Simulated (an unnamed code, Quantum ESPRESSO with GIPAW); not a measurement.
# 17O assignment in Li2Si2O5

The values are calculated: DFT, PBEsol, plane-wave PAW (pslibrary 1.0.0 recipes), scalar-relativistic, GIPAW shieldings (Quantum ESPRESSO with GIPAW, a patched development version); field gradients by the unnamed code. Shieldings are without the macroscopic shape term, which is common to all sites.

```
Si O Li
1.0
     2.90350   -7.29100    0.00000
     2.90350    7.29100    0.00000
     0.00000    0.00000    4.77300
Si O Li
4 10 4
Direct
  0.50831 0.80319 0.99283
  0.49169 0.19681 0.99283
  0.19681 0.49169 0.49283
  0.80319 0.50831 0.49283
  0.50000 0.00000 0.93133
  0.00000 0.50000 0.43133
  0.26646 0.54056 0.83101
  0.73354 0.45944 0.83101
  0.45944 0.73354 0.33101
  0.54056 0.26646 0.33101
  0.76127 0.90219 0.89670
  0.23873 0.09781 0.89670
  0.09781 0.23873 0.39670
  0.90219 0.76127 0.39670
  0.09388 0.20923 0.99488
  0.90612 0.79077 0.99488
  0.79077 0.90612 0.49488
  0.20923 0.09388 0.49488
```

The cell is an entry of the Crystallography Open Database. The coordinates shown are those after relaxation (atoms relaxed).

The O sites:

```
site  atom no.  atoms in cell  site symmetry                          surroundings     bonds (Å)
O(1)         5              2              2                bridging Si-O-Si, 159°         1.619
O(2)         7              4              1  bridging Si-O-Si, 129°; 3 neighbours  1.66 to 2.02
O(3)        11              4              1      non-bridging on Si; 4 neighbours  1.59 to 1.93
```

The lines, in order of position:

| line | σ_iso (ppm) | relative area | span (ppm) | skew | \|C_Q\| (MHz) | η_Q |
| --- | --- | --- | --- | --- | --- | --- |
| A | 202.9 | 2 | 61.4 | 0.78 | 2.77 | 0.20 |
| B | 197.5 | 1 | 89.7 | 0.86 | 5.88 | 0.14 |
| C | 191.3 | 2 | 74.9 | 0.67 | 4.82 | 0.65 |

Simulated spectrum: 17O static powder, 14.1 T (81.4 MHz), central transition to second order, lines broadened by 4.7 ppm; the axis counts ppm from the isotropic position of the most shielded site, as −Δσ; rigid lattice, with dipolar and J couplings and satellite transitions left out.

offset (ppm), intensity and a bar:
```
    123.6       0.00 
    114.6       0.00 
    105.6       0.00 
     96.6       0.04 #
     89.0       0.24 #######
     88.3       0.24 #######
     79.3       0.18 ######
     70.3       0.18 #####
     62.0       0.27 ########
     59.3       0.30 #########
     53.0       0.29 #########
     44.0       0.24 #######
     35.7       0.33 ##########
     30.2       0.90 ###########################
     26.7       0.73 ######################
     17.7       0.50 ###############
      8.7       0.43 #############
      0.4       0.41 ############
     -8.6       0.40 ############
    -17.6       0.41 ############
    -25.9       0.47 ##############
    -34.9       0.74 ######################
    -39.0       1.00 ##############################
    -43.9       0.94 ############################
    -52.2       0.26 ########
    -61.2       0.23 #######
    -70.2       0.21 ######
    -79.1       0.20 ######
    -87.5       0.20 ######
    -96.5       0.21 ######
   -105.4       0.24 #######
   -108.9       0.27 ########
   -113.8       0.23 #######
   -122.7       0.10 ###
   -131.7       0.05 ##
   -140.0       0.01 
   -149.0       0.00 
   -158.0       0.00 
   -166.3       0.00
```

Most prominent maxima (ppm: height): 30.2: 0.90, -39.0: 1.00.

Q: Assign the lines to the sites.

By the calculation: A is O(3) (non-bridging on Si; 4 neighbours); B is O(1) (bridging Si-O-Si, 159°); C is O(2) (bridging Si-O-Si, 129°; 3 neighbours). The areas settle B, whose multiplicities are unique. The kinds of oxygen differ: non-bridging on Si (O(3)) has σ near 203 ppm and |C_Q| near 2.8 MHz; bridging Si-O-Si (O(1) and O(2)) has σ near 194 ppm and |C_Q| near 5.4 MHz.

Measured cost of this study's runs, whether or not they are used above (PBEsol, Li2Si2O5, 18 atoms), on shared hosts:

| program | run | k-mesh | cutoff | hardware | wall time |
| --- | --- | --- | --- | --- | --- |
| unnamed code | SCF and fields at the nuclei | 3×3×4 | 420 eV | 4 threads of Arm Neoverse V1 | 3 s |

Each time is that of one step. Some steps read the files of earlier runs, which need not all be listed here.

[Banner, clock, file and message-heading lines were taken out of the pw.x and gipaw.x logs.]

[Logs are printed without paths, hosts, clocks, repeated set-up lines and the standing remarks that a program may print on its own settings, such as how far it seeks lower states.]

[Hosts, paths, dates, database ids (printed as entryN), source tags and the programs' standing remarks are cut or masked in the printed files.]

[This study's Quantum ESPRESSO runs used a patched development version (8.0dev).]
